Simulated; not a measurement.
# CaO (Fm-3m): H_O, q = +1, part 2 of 2

Wanted: the geometry of H_O at charge +1 in CaO (Fm-3m), and the states that it brings. We take a cell of 54 host atoms with 1 O taken out and 1 H put in.

Plane-wave PAW DFT, r2SCAN; relaxation and single points of a defect supercell at fixed charge in a uniform background.

So far: Starting point; Geometry, r2SCAN.

## (3) Single point

Level of this step: plane-wave PAW DFT, r2SCAN; single point of a charged defect supercell on the structure relaxed with r2SCAN; PAW set soft_1.

The relaxed structure is kept and the sampling changed to a 2×2×2 shifted mesh. This run also reports how far each state near the gap is spread.

The sampling is now a 2×2×2 shifted mesh.

qp1.point/input.yaml reads:

```yaml
crystal:
  checkpoint: "../qp1.relax.run"
  host: checkpoint
total_charge: 1
basis:
  ecutwfc: 500
  xc_grid: 2
hamiltonian:
  xc: r2scan
  pseudopotentials: { kind: paw, paw: { folder: soft_1 } }
kpoints:
  mp_grid: { grid: [2, 2, 2], shift: [0.5, 0.5, 0.5] }
scf:
  occupations: { method: fermi_dirac, width: 0.01 }
  max_iter: 100
output:
  forces: true
  eigenvalues: true
  charged_corrections:
    epsilon: 3.85
    static_epsilon: 16.67
    defect_position: [0.5, 0.5, 0.5]
  eigenstates: { localisation: true }
  populations: true
  band_densities: [{ bands: [v1, v1] }, { bands: [c1, c1] }]
  write_density: true
  write_potential: true
  volumetric_format: npy
checkpoint:
  read: "../qp1.relax.run"
  write: "../qp1.point.run"
  compress: false
  write_wavefunctions: false
  write_every: 100000
```

Command:

```bash
$ dft run input.yaml --threads 4 --pin off --max-ram 15073MiB --backend cpu --events-out ev --progress --plain --runs-dir out
```

Numbers of over 12 decimals in the logs are rounded to 6 here.

The log of the run:

```text
[...]
crystal.checkpoint: the structure is that of <dir>, a `relax` run, at its step 5: its result, under r2scan at a charge of 1 e; 54 atoms read, 0 with a starting moment; crystal.structure_sha256 for this input is
[...]
Crystal: 54 atoms, lattice volume = 744.345 Å³
Basis set: ecut = 500 eV, 18883 PW (Γ), exchange–correlation on 150×150×150 points (8 copies of the dense FFT grid, shifted against one another)
Bands: 267, of which v1, the nominal top of the filled ones, is band 213 counted from 1 (212 counted from 0)
Symmetry: 1 space group operations
[...]
k-points: 4 of 8 (time reversal used)
[...]
Stability of the state it starts from, as read at its close in the unpolarized treatment: not read negative (Ritz values of 1 − χ₀K, real part plus size of imaginary part, from 1.1 to 1.5, by its mixing steps under no symmetry)
[...]
SCF iter   6: F=-64095.609515 eV  HF=-64095.609515 eV  |F-HF|=1.58e-8  |Δ(HF+E_count)|=   9.94e-8  Δρ=2.22e-6  dr2=2.88e-8  dr2_τ=3.84e-9  ethr=2.35e-11  ⟨swp⟩=22.0  Hψ=8477  notcnv=0
SCF 1 converged in 6 iterations: F = -64095.609515 eV  dr2 = 2.88e-8
[...]
SCF converged after 6 iterations
Free energy (F): -64095.609515 eV
[...]
Internal energy: -64095.609515 eV  (E = F + TS)
E sigma→0 (E₀):  -64095.609515 eV
Fermi energy:    9.534745 eV
[...]
--- Forces (eV/Å), atoms counted from 1 ---
  atom   1  Ca    -0.00092360    -0.00000833     0.00061418
  atom   2  O     -0.00001464     0.00216576     0.00283493
  [... 7 atoms left out ...]
  atom  10  O      0.00038334    -0.00232800    -0.00065820
  [... 1 atom left out ...]
  atom  12  O     -0.00229409     0.00044658     0.00392039
  [... 3 atoms left out ...]
  atom  16  O     -0.00307931     0.00360861     0.00040827
  [... 11 atoms left out ...]
  atom  28  H     -0.00029155     0.00136533     0.00025555
  atom  29  Ca     0.00796694     0.01067023     0.02251535
  [... 3 atoms left out ...]
  atom  33  Ca     0.01107501     0.02200130     0.01126915
  [... 1 atom left out ...]
  atom  35  Ca    -0.02127104    -0.01210739    -0.00835775
  [... 9 atoms left out ...]
  atom  45  Ca     0.01908254     0.01354732     0.00995600
  [... 1 atom left out ...]
  atom  47  Ca    -0.01458977    -0.02077956    -0.00952970
  [... 3 atoms left out ...]
  atom  51  Ca    -0.01138798    -0.01048560    -0.02205113
  [... 3 atoms left out ...]
  max |Σ_I F_I| component: 5.98e-2 eV/Å
--- Charged-cell corrections in eV (Makov–Payne, q = +1.000 e, ε = 3.850 of the electrons, 16.670 with the ions) ---
[...]
E_corr1          = +0.595995  (monopole, q²α_M/2εL)
  F Makov-Payne    = n/a  (the rows are of the electrons' constant alone; dft place-levels tells what screens the charge)
[...]
--- Band table (eV) ---
[...]
[... further k-points left out ...]
--- Löwdin populations: 54 sites ---
  site symbol       q [e]
     0     Ca      8.3308
     1      O      7.3641
  [... 7 atoms left out ...]
     9      O      7.3644
  [... 1 atom left out ...]
    11      O      7.3642
  [... 3 atoms left out ...]
    15      O      7.3642
  [... 11 atoms left out ...]
    27      H      1.6595
    28     Ca      8.3420
  [... 3 atoms left out ...]
    32     Ca      8.3420
  [... 1 atom left out ...]
    34     Ca      8.3420
  [... 9 atoms left out ...]
    44     Ca      8.3420
  [... 1 atom left out ...]
    46     Ca      8.3420
  [... 3 atoms left out ...]
    50     Ca      8.3420
  [... 3 atoms left out ...]
  spilling = 0.018262 (of n_electrons = 426.000000)
--- Band densities, each state counted as filled ---
  window                                       electrons  max residual (eV)  cut levels
  bands: [v1, v1]                               2.000000             1.6e-9           1
  bands: [c1, c1]                               2.000000             1.5e-4           0
```

It took 1.7 min on 4 threads of Arm Neoverse V1, shared host; peak memory 4.7 GiB; 6.4 min of CPU time.

Under r2SCAN at a 2×2×2 shifted mesh the largest force component on this structure is 0.02 eV/Å.

From eigenstates.tsv, first k-point; energies on the run's zero. The participation number counts the atoms that a state is spread over, of 54; bands count from 0.

```
spin  band  energy (eV)  occupation  participation  largest share on  share
both   207        7.013        2.00           19.9                O2   0.09
both   208        7.013        2.00           19.9                O2   0.09
both   209        7.020        2.00           20.2               O20   0.07
both   210        7.145        2.00           25.7                O2   0.06
both   211        7.267        2.00           24.3               O20   0.06
both   212        7.267        2.00           24.3               O48   0.06
both   213       12.038        0.00           44.0               Ca1   0.04
both   214       12.050        0.00           46.0              Ca31   0.03
both   215       12.050        0.00           46.0              Ca15   0.03
both   216       12.506        0.00           44.9              Ca31   0.03
both   217       12.506        0.00           44.9              Ca15   0.03
```

Under r2SCAN at the first k-point of a 2×2×2 shifted mesh, the highest filled state is spread over 24 of 54 atoms, and the lowest empty one, 4.77 eV above it, is spread over 44 of 54 atoms.

Löwdin populations of the atoms near the centre, and their excess over far atoms of the same element, which can also hold differences between inequivalent host sites (the log counts sites from 0):

```
atom  distance from the centre (Å)  electrons  excess
 H28                          0.01      1.659       -
Ca35                          2.49      8.342   0.007
Ca29                          2.49      8.342   0.007
Ca33                          2.50      8.342   0.007
Ca47                          2.50      8.342   0.007
Ca51                          2.50      8.342   0.007
Ca45                          2.50      8.342   0.007
 O12                          3.36      7.364   0.000
```

Smooth density of the highest filled band in the ac plane at fractional y = 0.500, through the centre, with atoms of O and H within 0.45 Å of it.

Ten steps, logarithmic in the rise over the least value, from '_' (0.00 × 1e-2 Å⁻³) to '@' (9.96 × 1e-2 Å⁻³), each cell a mean:
```
____....______________..::..____________..::--::..________
__..::----..________..--====::________..::==++++--..______
__..--++**++--..____..--**##**::________::++##%%##--..____
__..--++%%%%**--..____::++%%%%##==::____..--**@@@@##==::__
____..--**%%##==::______..--##%%##==::____..--**@@@@##==::
..____..--++++==::..________--****==::..______::++##**++::
________....::::::..________..::----::..________::====--::
______________....______________......____________........
__..::::..______________________________..::::..__________
..::==++==::____________________________::--++==::________
__::==##%%++..__________________________::==##%%**..______
__..--**%%%%++::..______________________..::++%%%%++--..__
______..++%%%%++::..________________________..==%%%%**--..
________::++**++--..__________________________..++****--..
__________::----::..____________________________..----::..
____________......________________________________......__
..::::::..__________....::::..__________........__________
..--++++==::________..--==++--..________..::----::..______
..--**%%%%**::..____..--**%%##--..______..--++****--..____
__::==##@@@@**--..____::==##%%##++::______::++##%%**--..__
____..--##@@@@**--..____..--**%%##==::____..--++####++::__
______..--**##**==::________--++**==::..____..::==++==::..
________..--====--..__________::----::__________..::::..__
____________..::..______________....______________________
```
Columns run along a (10.2 Å), rows up along c (10.2 Å). Atoms in or near the plane, at fractional coordinates: O at (0.17, 0.17), O at (0.17, 0.50), O at (0.17, 0.83), O at (0.50, 0.17), H at (0.50, 0.50), O at (0.50, 0.83), O at (0.83, 0.17), O at (0.83, 0.50), O at (0.83, 0.83).

Smooth density of the lowest empty band in the ac plane at fractional y = 0.500, through the centre, with atoms of O and H within 0.45 Å of it.

Ten steps, logarithmic in the rise over the least value, from '_' (0.33 × 1e-3 Å⁻³) to '@' (6.78 × 1e-3 Å⁻³), each cell a mean:
```
######******################%%%%%%@@%%##**********##%%%%%%
##**++++==++**######**++++****##%%%%%%%%**++--==++**##%%%%
##**++==++====++**##**==::--++****######**==::--++++**##%%
##**====****++--++****++==**##**==++**##**====++##**==++##
##**++--++**++--++**##**==++##++::--++####**++++**==--==**
####**++--==--::++**####**++==::__--++######**++==::::==**
######**++++====++**##%%%%####**++++++**##%%##**++++++++**
########******##########%%%%%%%%%%%%############****######
##****++++**##%%%%####**####%%@@@@@@@@%%**********##%%%%%%
%%**==--==++**##%%%%##++++**##%%@@@@@@%%##==----==**##%%@@
%%##++::++++==**%%%%%%**==::++##%%@@@@@@##==__::==++**%%%%
%%%%**++**##++==##%%%%%%##==__++##%%@@%%%%++::**##****##%%
%%%%##****++--::**%%@@@@%%##++..==**%%%%%%**==**##==++**%%
%%%%%%**==--..::**%%@@@@@@%%##**--++**%%%%##**==++----++##
%%%%%%##**++====++##@@@@@@@@%%##**++**##%%%%##**++====++##
##%%%%####********####%%@@@@@@%%%%##############********##
##**********##%%####****######%%%%%%%%##************######
##++==--==++**##%%##**++====++**##%%%%##**==----==++**####
**++--::==++++**####**==::__====++**####**--::++++--++**##
##**====**##++==**##**++--==####++==******====**##++==++**
####**==****==--++**##**++++**++====++****++====**++==++**
%%%%##**====::--++##%%%%##****++----++**####++======++++##
%%%%%%##**++++++**##%%%%%%%%####********######**++++****##
%%%%%%%%##********####%%%%%%%%%%%%%%######################
```
Columns run along a (10.2 Å), rows up along c (10.2 Å). Atoms in or near the plane, at fractional coordinates: O at (0.17, 0.17), O at (0.17, 0.50), O at (0.17, 0.83), O at (0.50, 0.17), H at (0.50, 0.50), O at (0.50, 0.83), O at (0.83, 0.17), O at (0.83, 0.50), O at (0.83, 0.83).

Valence density in the ac plane at fractional y = 0.500, through the centre, with atoms of O and H within 0.45 Å of it. It is the smooth field of the valence electrons, not physical close to the nuclei.

Ten steps, logarithmic in the rise over the least value, from '0' (0.0 e/Å³) to '9' (7.0 e/Å³), each cell a mean:
```
01121100000122100000112210000
12344320001244431000134542100
12578752001357763100246875310
02479974201358996310136998530
01358986310147997420025799741
00125675310014676421002466542
00002333210001233321000123321
00000011100000011110000001110
01221100000000000000112210000
12344320000112110000234542100
12578752000124431000246875310
02479985200124653100147998520
01258986310013554200025798641
00125665310001233200002466531
00001333210000011100000123321
00000011100000000000000001110
01221100001122100000122210000
12454320001345431000235542100
12578752001368864100247885310
02479974201258996310147998520
01358986310136897520025798641
00125665310013566421002466531
00002333210001233310000123321
00000011100000001100000001110
```
Columns run along a (10.2 Å), rows up along c (10.2 Å). Atoms in or near the plane, at fractional coordinates: O at (0.17, 0.17), O at (0.17, 0.50), O at (0.17, 0.83), O at (0.50, 0.17), H at (0.50, 0.50), O at (0.50, 0.83), O at (0.83, 0.17), O at (0.83, 0.50), O at (0.83, 0.83).

From the caveats of place-levels on the r2SCAN run of this state at a 2×2×2 shifted mesh, each cut to its opening words:

- charge +1: how wide its charge is, is not read beside other atoms or cores, and a band state would take no correction
- charge +1: its alignment with the host at atomic sites is doubtful: the cell is too small to show whether the defect's potential has decayed: take a larger one

## (4) What came out

```json
{
 "charge": "+1",
 "total moment": "none, the run has no spin polarisation",
 "energy gained in the first finished relaxation of this state as set up": "0.99 eV, from the randomly displaced start",
 "largest displacement from the ideal sites": "0.10 Å",
 "neighbours of H28": "Ca 2.50, Ca 2.50, Ca 2.50, Ca 2.50, Ca 2.50, Ca 2.50 Å",
 "move of H28 off its site": "0.00 Å",
 "highest filled state at the first k-point": "spread over 24 of 54 atoms",
 "lowest empty state at the first k-point": "4.77 eV above it, spread over 44 of 54 atoms"
}
```

At charge +1 the cell relaxes by 0.99 eV from its start (a figure that depends in part on that start) in its first finished relaxation; after the last one (r2SCAN) atoms stand up to 0.10 Å from the ideal sites; at the first k-point the highest filled state is spread over 24 of 54 atoms and the lowest empty one lies 4.77 eV above it. place-levels (r2SCAN) holds charge +1 at 0 μB, and puts (+2/+1) at 0.00 eV (with band filling) and (+1/0) at 4.23 eV (with band filling) above the valence top, with a gap of 4.20 eV. The energy fell by 0.990 eV from the randomly displaced start; against the sites as typed, Ca29 ends farthest off, by 0.10 Å, once the mean shift is taken out. Against a neutral run at the same places, place-levels reads the difference in charge as wide (4.01 Å where it is widest against the cell, wide from 1.44 Å); the carrier so read can be that of either run. What this leaves open: r2SCAN makes the gap too small and tends to spread out bound carriers.

[Logs are printed without paths, hosts, clocks, repeated set-up lines and the standing remarks that a program may print on its own settings, such as how far it seeks lower states.]

[Hosts, paths, dates, database ids (printed as entryN), source tags and the programs' standing remarks are cut or masked in the printed files.]

[A defect's name tells the site on which it was built; relaxed atoms can leave that site.]

[For some hosts the program warned that the k-mesh of the response run may be too coarse for force constants and the static dielectric constant; such warnings are not shown here.]
